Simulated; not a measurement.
# Ba_Mg in MgF2 (P4_2/mnm), charge −1, part 2 of 2

One charge state (−1) of a substitutional impurity in MgF2 (P4_2/mnm), run in a cell of 72 host atoms with 1 Mg taken out and 1 Ba put in.

Plane-wave PAW DFT, PBEsol; relaxation and single points of a defect supercell at fixed charge in a uniform background.

So far: The starting structure; Relaxing the atoms, PBEsol.

### 3. Single point

Level of this step: plane-wave PAW DFT, PBEsol; single point of a charged defect supercell on the structure relaxed with PBEsol; PAW set soft_1.

Defect states can disperse in a cell of this size, so the energy is taken again at a 2×2×2 shifted mesh, on the relaxed structure. This run also reports how far each state near the gap is spread, and the spin density at the nuclei.

The sampling is now a 2×2×2 shifted mesh.

qm1_M1.point/input.yaml reads:

```yaml
crystal:
  checkpoint: "../qm1_M1.relax.run"
  host: checkpoint
total_charge: -1
basis:
  ecutwfc: 420
  xc_grid: 2
hamiltonian:
  xc: pbesol
  pseudopotentials: { kind: paw, paw: { folder: soft_1 }, xc_functional: pbe }
kpoints:
  mp_grid: { grid: [2, 2, 2], shift: [0.5, 0.5, 0.5] }
magnetization:
  spin_polarized: true
  initial_magnetization: 1
  spin_locking: { lock_magnetization: hard }
scf:
  occupations: { method: fermi_dirac, width: 0.01 }
  max_iter: 100
output:
  forces: true
  eigenvalues: true
  charged_corrections:
    epsilon: [2.03, 2.03, 2.06]
    static_epsilon: [5.73, 5.73, 4.84]
    defect_position: [0.5, 0.5, 0.666667]
  eigenstates: { localisation: true }
  populations: true
  efg: {}
  band_densities: [{ bands: [v1, v1] }, { bands: [c1, c1] }]
  write_density: true
  write_potential: true
  volumetric_format: npy
  elf: true
checkpoint:
  read: "../qm1_M1.relax.run"
  write: "../qm1_M1.point.run"
  compress: false
  write_wavefunctions: false
  write_every: 100000
```

Run with:

```
> dft run input.yaml --threads 4 --pin off --max-ram 7536MiB --backend cpu --events-out ev --progress --plain --runs-dir out
```

Numbers of over 12 decimals in the logs are rounded to 6 here.

Output:

```text
[...]
crystal.checkpoint: the structure is that of <dir>, a `relax` run, at its step 7: its result, under pbesol at a charge of -1 e; 72 atoms read, 0 with a starting moment; crystal.structure_sha256 for this input is
Ba: output.efg is read without spin–orbit coupling, which moves field gradients at and beside such atoms by some per cent and up to a factor of two; PAW files take it under magnetization.noncollinear and magnetization.spin_orbit
[...]
Crystal: 72 atoms, lattice volume = 791.292 Å³
Basis set: ecut = 420 eV, 15483 PW (Γ), exchange–correlation on 128×128×128 points (8 copies of the dense FFT grid, shifted against one another)
Bands: 361, of which v1, the nominal top of the filled ones, is band 289 counted from 1 (288 counted from 0)
Symmetry: 1 space group operations
[...]
k-points: 4 of 8 (time reversal used)
[...]
Starting moments: Σ|m| = 1 μB on 72 of 72 sites; this step starts from the density that it was given
[...]
SCF iter   5: F=-88369.940188 eV  HF=-88369.940188 eV  |F-HF|=1.48e-8  |Δ(HF+E_count)|=   2.74e-7  Δρ=1.45e-6 (↑1.45e-6 ↓1.44e-6)  dr2=5.54e-8  dr2_m=4.90e-10  M=1.000 μB ∫|m|=1.014 μB  ethr=1.73e-11  ⟨swp⟩=10.8  Hψ=21579  notcnv=0
SCF 1 converged in 5 iterations: F = -88369.940188 eV  dr2 = 5.54e-8
[...]
SCF converged after 5 iterations
Magnetization: 1.0000 μB (289.0000 up, 288.0000 down)
Absolute magnetization: 1.0153 μB (∫|ρ↑−ρ↓|, with the PAW one-centre terms)
[...]
Per-site moments (μB) at R_I (Å): [(0.00346884, 0.816573), (0.00351596, 0.812361), (0.00226841, 0.821677), [... 69 left out ...]
Free energy (F): -88369.940188 eV
[...]
Internal energy: -88369.940188 eV  (E = F + TS)
E sigma→0 (E₀):  -88369.940188 eV
Fermi energy:    10.092242 (↑ 10.630742, ↓ 6.434507) eV
[...]
--- Forces (eV/Å), atoms counted from 1 ---
  atom   1  Mg    -0.00271146    -0.00124830    -0.00053092
  atom   2  Mg     0.00089250    -0.00072096     0.00044301
  [... 12 atoms left out ...]
  atom  15  F      0.00708184    -0.00339735     0.00746599
  [... 12 atoms left out ...]
  atom  28  F      0.00623732     0.00524087     0.01430302
  [... 4 atoms left out ...]
  atom  33  F     -0.00533682    -0.00339892    -0.00239627
  atom  34  F     -0.00496683    -0.00597463    -0.01421568
  [... 13 atoms left out ...]
  atom  48  F      0.00848326    -0.00419291     0.00354789
  [... 5 atoms left out ...]
  atom  54  F      0.00497007    -0.00773282    -0.00353827
  [... 1 atom left out ...]
  atom  56  Mg    -0.00183071     0.00474814     0.00149882
  [... 5 atoms left out ...]
  atom  62  Mg    -0.00445189     0.00202845    -0.00127078
  [... 5 atoms left out ...]
  atom  68  Ba    -0.01084564     0.01049647     0.00003752
  [... 2 atoms left out ...]
  atom  71  F      0.00097014    -0.00743220    -0.00741037
  [... 1 atom left out ...]
  max |Σ_I F_I| component: 1.52e-5 eV/Å
--- PAW observables at the nuclei: V_zz in 10²¹ V/m², potentials from the cell's mean, atoms counted from 1 ---
  [... 28 lines on atoms farther from the defect left out ...]
  atom  15  F  V_zz =    +4.120677   η = 0.4292   by run symmetry: allowed
            electrostatic potential = -736.326793 V   contact ρ = 3115.555980 e/Å³   contact ρ_s (e/Å³): all electrons +0.340864, valence +0.352888
  [... 24 lines on atoms farther from the defect left out ...]
  atom  28  F  V_zz =    +6.126065   η = 0.0967   by run symmetry: allowed
[...]
atom  33  F  V_zz =    -3.342629   η = 0.1594   by run symmetry: allowed
[...]
atom  34  F  V_zz =    +6.126514   η = 0.0964   by run symmetry: allowed
[...]
atom  48  F  V_zz =    +5.319099   η = 0.3747   by run symmetry: allowed
[...]
atom  54  F  V_zz =    +5.318794   η = 0.3748   by run symmetry: allowed
[...]
atom  56  Mg V_zz =    -0.947313   η = 0.7026   by run symmetry: allowed
[...]
atom  62  Mg V_zz =    -0.947365   η = 0.7027   by run symmetry: allowed
[...]
atom  68  Ba V_zz =    +8.193120   η = 0.5980   by run symmetry: allowed
[...]
atom  71  F  V_zz =    +4.125772   η = 0.4255   by run symmetry: allowed
[...]
F Makov-Payne    = n/a  (the rows are of the electrons' constant alone; dft place-levels tells what screens the charge)
[...]
--- Band table (eV; the first three rows and the last of 8) ---
[...]
[... further k-points left out ...]
--- Löwdin populations: 72 sites ---
  site symbol       q [e]    m [muB]
     0     Mg      8.3747     0.0296
     1     Mg      8.3741     0.0298
  [... 12 atoms left out ...]
    14      F      7.7854     0.0043
  [... 12 atoms left out ...]
    27      F      7.7839     0.0038
  [... 4 atoms left out ...]
    32      F      7.7728     0.0054
    33      F      7.7839     0.0038
  [... 13 atoms left out ...]
    47      F      7.7854     0.0037
  [... 5 atoms left out ...]
    53      F      7.7854     0.0037
  [... 1 atom left out ...]
    55     Mg      8.3705     0.0191
  [... 5 atoms left out ...]
    61     Mg      8.3705     0.0191
  [... 5 atoms left out ...]
    67     Ba      8.2280     0.0554
  [... 2 atoms left out ...]
    70      F      7.7853     0.0043
  [... 1 atom left out ...]
  spilling = 0.004619 (of n_electrons = 577.000000)
--- Band densities, each state counted as filled ---
  window                                       electrons  max residual (eV)  cut levels
  bands: [v1, v1]                    1.000000 + 1.000000             5.5e-5           0
  bands: [c1, c1]                    1.000000 + 1.000000             1.0e-4           0
```

The job ended after 2.6 min (4 threads of Arm Neoverse V2, shared host; peak memory 5.3 GiB; 10 min of CPU time).

Under PBEsol at a 2×2×2 shifted mesh the largest force component on this structure is 0.01 eV/Å.

From eigenstates.tsv, first k-point; energies on the run's zero. The participation number counts the atoms that a state is spread over, of 72; bands count from 0.

```csv
spin,band,energy (eV),occupation,participation,largest share on,share
down,282,2.347,1.00,23.6,F48,0.09
down,283,2.385,1.00,21.8,F28,0.08
down,284,2.397,1.00,19.6,F54,0.10
down,285,2.518,1.00,13.5,F71,0.16
down,286,2.570,1.00,25.7,F24,0.08
down,287,2.736,1.00,7.7,F28,0.23
down,288,10.130,0.00,68.8,F33,0.02
down,289,11.285,0.00,49.7,F33,0.05
down,290,11.343,0.00,54.8,F65,0.03
down,291,11.472,0.00,56.1,F57,0.03
down,292,12.001,0.00,7.4,Ba68,0.33
up,283,2.378,1.00,21.8,F28,0.08
up,284,2.391,1.00,19.5,F54,0.10
up,285,2.512,1.00,13.5,F71,0.16
up,286,2.563,1.00,25.6,F24,0.08
up,287,2.730,1.00,7.7,F28,0.23
up,288,10.055,1.00,68.5,F33,0.02
up,289,11.210,0.00,49.5,F33,0.05
up,290,11.272,0.00,54.8,F65,0.03
up,291,11.405,0.00,56.2,F57,0.03
up,292,11.950,0.00,7.8,Ba68,0.32
up,293,12.096,0.00,14.5,Ba68,0.23
```

Under PBEsol at the first k-point of a 2×2×2 shifted mesh, the highest filled state is spin up, spread over 68 of 72 atoms, and the lowest empty one, 0.07 eV above it, is spin down, spread over 69 of 72 atoms.

Valence electrons by atom (Löwdin), nearest atoms first, with the excess over far atoms of the same element, which can also hold differences between inequivalent host sites (the log counts sites from 0):

```csv
atom,distance from the centre (Å),electrons,excess
Ba68,0.41,8.228,-
F54,2.23,7.785,0.005
F48,2.24,7.785,0.005
F15,2.29,7.785,0.005
F71,2.30,7.785,0.005
F34,2.59,7.784,0.003
F28,2.60,7.784,0.003
Mg56,3.16,8.371,-0.004
```

The atoms' spheres hold 0.20 of the 1 μB, none over 0.01 μB.

Isotropic hyperfine couplings from the contact spin densities (Fermi contact term with core polarisation, no dipolar part), the largest:

```csv
atom,isotope,distance from the centre (Å),contact spin density (e/Å³),A (MHz)
F33,19F,3.38,0.705,439.5
F35,19F,3.38,0.699,435.9
F36,19F,5.56,0.624,388.9
F30,19F,5.56,0.624,388.9
F66,19F,4.09,0.578,360.4
F72,19F,4.09,0.575,358.4
F18,19F,4.09,0.571,356.1
F12,19F,4.09,0.568,354.2
F53,19F,3.51,0.562,350.2
F51,19F,3.51,0.560,349.3
```

Spin density in the ab plane at fractional z = 0.667, through the centre, with atoms of Mg and F and Ba within 0.45 Å of it.

Ten even steps from '0' (-0.01 × 1e-2 e/Å³) to '9' (1.39 × 1e-2 e/Å³), each cell a mean:
```
01122221111111112211100000
11222211000111122111000000
12222210020012221110016301
12222210592012221110025201
12222210230011211110000001
22111110000011111000000011
11000001000111100010000111
11027200110000000362001112
21037200100000000110001112
11001000100100000000001112
11100011000100000000011111
11111111100000000000111111
11122211100000000111000110
11222111000000001110000001
22211110000000011110013101
12111100210000111110037201
11111100530000111110012001
11100000110001100001000001
10000000000011000000111111
10022000000111002410111111
10175001111111004720111221
10011001111111100100112211
00000011122110010001111110
10111112222111111111111100
```
Columns run along a (9.3 Å), rows up along b (9.3 Å). Atoms in or near the plane, at fractional coordinates: Mg at (0.99, 0.01), F at (0.34, 0.31), F at (0.14, 0.15), Mg at (0.00, 0.50), F at (0.36, 0.83), F at (0.17, 0.64), Mg at (0.50, 0.00), F at (0.85, 0.35), F at (0.65, 0.15), Ba at (0.47, 0.53), F at (0.85, 0.86), F at (0.69, 0.66).

ELF in the ab plane at fractional z = 0.667, through the centre, with atoms of Mg and F and Ba within 0.45 Å of it. It is the smooth field of the valence electrons, not physical close to the nuclei.

Values, 13 rows by 16 columns, each cell a mean:
```
0.21 0.04 0.02 0.02 0.15 0.35 0.24 0.20 0.24 0.09 0.02 0.03 0.31 0.59 0.40 0.20
0.03 0.03 0.02 0.08 0.59 0.74 0.75 0.36 0.04 0.03 0.02 0.09 0.66 0.69 0.76 0.40
0.02 0.03 0.09 0.09 0.51 0.72 0.76 0.44 0.03 0.03 0.10 0.12 0.36 0.70 0.71 0.31
0.05 0.42 0.69 0.56 0.18 0.29 0.27 0.12 0.06 0.24 0.68 0.70 0.38 0.12 0.12 0.03
0.10 0.68 0.68 0.75 0.41 0.11 0.52 0.76 0.59 0.30 0.74 0.69 0.67 0.09 0.02 0.02
0.18 0.29 0.67 0.62 0.18 0.47 0.78 0.28 0.58 0.48 0.38 0.61 0.31 0.03 0.02 0.13
0.24 0.14 0.07 0.07 0.03 0.42 0.75 0.37 0.65 0.63 0.06 0.04 0.07 0.17 0.09 0.27
0.13 0.03 0.03 0.03 0.27 0.38 0.35 0.51 0.55 0.19 0.02 0.09 0.55 0.75 0.65 0.19
0.02 0.02 0.02 0.13 0.69 0.70 0.74 0.28 0.03 0.01 0.02 0.13 0.68 0.67 0.77 0.42
0.05 0.28 0.39 0.17 0.51 0.74 0.72 0.28 0.04 0.30 0.46 0.25 0.25 0.56 0.50 0.14
0.27 0.75 0.71 0.65 0.14 0.21 0.14 0.03 0.21 0.73 0.70 0.73 0.24 0.04 0.03 0.02
0.17 0.67 0.73 0.69 0.16 0.02 0.03 0.03 0.13 0.61 0.74 0.71 0.22 0.02 0.03 0.06
0.25 0.15 0.32 0.20 0.03 0.02 0.03 0.24 0.24 0.16 0.28 0.20 0.03 0.03 0.05 0.27
```
Columns run along a (9.3 Å), rows up along b (9.3 Å). Atoms in or near the plane, at fractional coordinates: Mg at (0.99, 0.01), F at (0.34, 0.31), F at (0.14, 0.15), Mg at (0.00, 0.50), F at (0.36, 0.83), F at (0.17, 0.64), Mg at (0.50, 0.00), F at (0.85, 0.35), F at (0.65, 0.15), Ba at (0.47, 0.53), F at (0.85, 0.86), F at (0.69, 0.66).

Electrostatic potential energy in the ab plane at fractional z = 0.667, through the centre, with atoms of Mg and F and Ba within 0.45 Å of it. With pseudopotentials it is smooth inside the atoms' cores, unlike the true potential.

Ten even steps from '_' (-54 eV) to '@' (11 eV), each cell a mean:
```
__==%%@@@@@@@@@@@@@@%%++____..##@@@@@@@@@@@@@@%%++__
**##%%@@@@@@@@@@@@@@@@%%++==**%%@@@@@@@@@@##**##%%**
@@@@@@@@@@@@@@@@**==++%%%%%%%%@@@@@@@@@@%%--::==%%@@
@@@@@@@@@@@@@@##--..--##@@@@@@@@@@@@@@@@##--::--%%@@
@@@@@@@@@@@@@@%%==::==%%@@@@@@@@@@@@@@@@@@**++##@@@@
@@@@@@@@@@@@@@@@%%##%%@@@@@@@@@@@@@@@@@@@@@@@@@@@@@@
@@@@@@%%##%%@@@@@@@@@@@@@@@@@@@@@@**++##@@@@@@@@@@@@
@@@@%%==::==%%@@@@@@@@%%%%%%@@@@##--::==@@@@@@@@@@@@
@@@@%%--::--##@@@@%%##**++**%%@@##--::==@@@@@@@@@@@@
##%%%%**==**@@@@@@%%++::..::++%%%%****%%@@@@@@@@%%%%
::==##@@@@@@@@@@%%##--______--##@@@@@@@@@@@@@@%%##--
__..**%%@@@@@@@@%%##--______--##@@@@@@@@@@@@@@%%++__
__..**@@@@@@@@@@@@%%++::..::++%%@@@@@@@@@@@@@@%%++__
==**%%@@@@@@@@@@@@@@%%******%%@@@@@@@@@@@@%%##%%%%++
%%%%@@@@@@@@@@@@%%##%%%%%%%%@@@@@@@@@@@@%%==--++%%%%
@@@@@@@@@@@@@@##----++@@@@@@@@@@@@@@@@@@##::::==%%@@
@@@@@@@@@@@@@@**::::==@@@@@@@@@@@@@@@@@@%%++==**@@@@
@@@@@@@@@@@@@@%%++==##@@@@@@@@@@@@@@@@@@@@@@@@@@@@@@
@@@@@@####@@@@@@@@@@@@@@@@@@@@@@##**%%@@@@@@@@@@@@@@
@@@@**--::**@@@@@@@@@@@@@@@@@@##--::++@@@@@@@@@@@@@@
@@@@++::::++@@@@@@@@@@@@@@@@@@**::::==@@@@@@@@@@@@@@
##%%##++++%%@@@@@@@@@@%%%%##%%%%**++%%@@@@@@@@@@%%##
..==%%@@@@@@@@@@@@@@%%##--::==%%@@@@@@@@@@@@@@%%++..
__..##@@@@@@@@@@@@@@%%==______**@@@@@@@@@@@@@@%%--__
```
Columns run along a (9.3 Å; values clipped at the 3rd and 97th percentile), rows up along b (9.3 Å). Atoms in or near the plane, at fractional coordinates: Mg at (0.99, 0.01), F at (0.34, 0.31), F at (0.14, 0.15), Mg at (0.00, 0.50), F at (0.36, 0.83), F at (0.17, 0.64), Mg at (0.50, 0.00), F at (0.85, 0.35), F at (0.65, 0.15), Ba at (0.47, 0.53), F at (0.85, 0.86), F at (0.69, 0.66).

From the caveats of place-levels on the PBEsol run of this state at a 2×2×2 shifted mesh, each cut to its opening words:

- charge −1 (1 μB): it parts from the run at its places by a charge that spreads by about 3.5 Å along one vector (1.6 Å or more is wide), by its potential at epsilon [2.03, 2.03, [...]
- charge −1 (1 μB): a band-filling correction moves a carrier to the host's band edge, which changes its energy by -0.843 eV
- charge −1 (1 μB): its displacements don't fall off away from the defect: farther atoms stand 0.041 Å off the host's places
- charge −1 (1 μB): flagged: stability check not made

### 4. Results

```
charge                                                                 : −1
total moment                                                           : 1.00 μB, locked in the input
energy gained in the first finished relaxation of this state as set up : 10.31 eV, from the randomly displaced start
largest displacement from the ideal sites                              : 0.61 Å
neighbours of Ba68                                                     : F 2.37, F 2.37, F 2.37, F 2.37, F 2.51, F 2.51 Å
move of Ba68 off its site                                              : 0.42 Å
highest filled state at the first k-point                              : spin up, spread over 68 of 72 atoms
lowest empty state at the first k-point                                : 0.07 eV above it, spin down, spread over 69 of 72 atoms
```

At charge −1 the cell relaxes by 10.31 eV from its start (a figure that depends in part on that start) in its first finished relaxation; after the last one (PBEsol) atoms stand up to 0.61 Å from the ideal sites; at the first k-point the highest filled state is spread over 68 of 72 atoms and the lowest empty one lies 0.07 eV above it. place-levels (PBEsol) holds charge −1 at 1 μB, and puts (0/−1) at 6.94 eV (with band filling) above the valence top, with a gap of 6.89 eV. The energy fell by 10.306 eV from the randomly displaced start; against the sites as typed, F28 ends farthest off, by 0.61 Å, once the mean shift is taken out. Against a neutral run at the same places, place-levels reads the difference in charge as wide (3.54 Å where it is widest against the cell, wide from 1.61 Å); the carrier so read can be that of either run. Under PBEsol at a 2×2×2 shifted mesh, the place-levels run that reads this state adds a band-filling term of -0.84 eV, which it does where it finds carriers beyond a band edge of the host. Under PBEsol the spin or a carrier reads as spread out; as far as it is, those hyperfine couplings shrink as the cell grows and aren't those of a centre alone. What this leaves open: PBEsol makes the gap too small and tends to spread out bound carriers; spin–orbit coupling, which can matter with heavy atoms, is left out.

[Logs are printed without paths, hosts, clocks, repeated set-up lines and the standing remarks that a program may print on its own settings, such as how far it seeks lower states.]

[Hosts, paths, dates, database ids (printed as entryN), source tags and the programs' standing remarks are cut or masked in the printed files.]

[A defect's name tells the site on which it was built; relaxed atoms can leave that site.]

[For some hosts the program warned that the k-mesh of the response run may be too coarse for force constants and the static dielectric constant; such warnings are not shown here.]
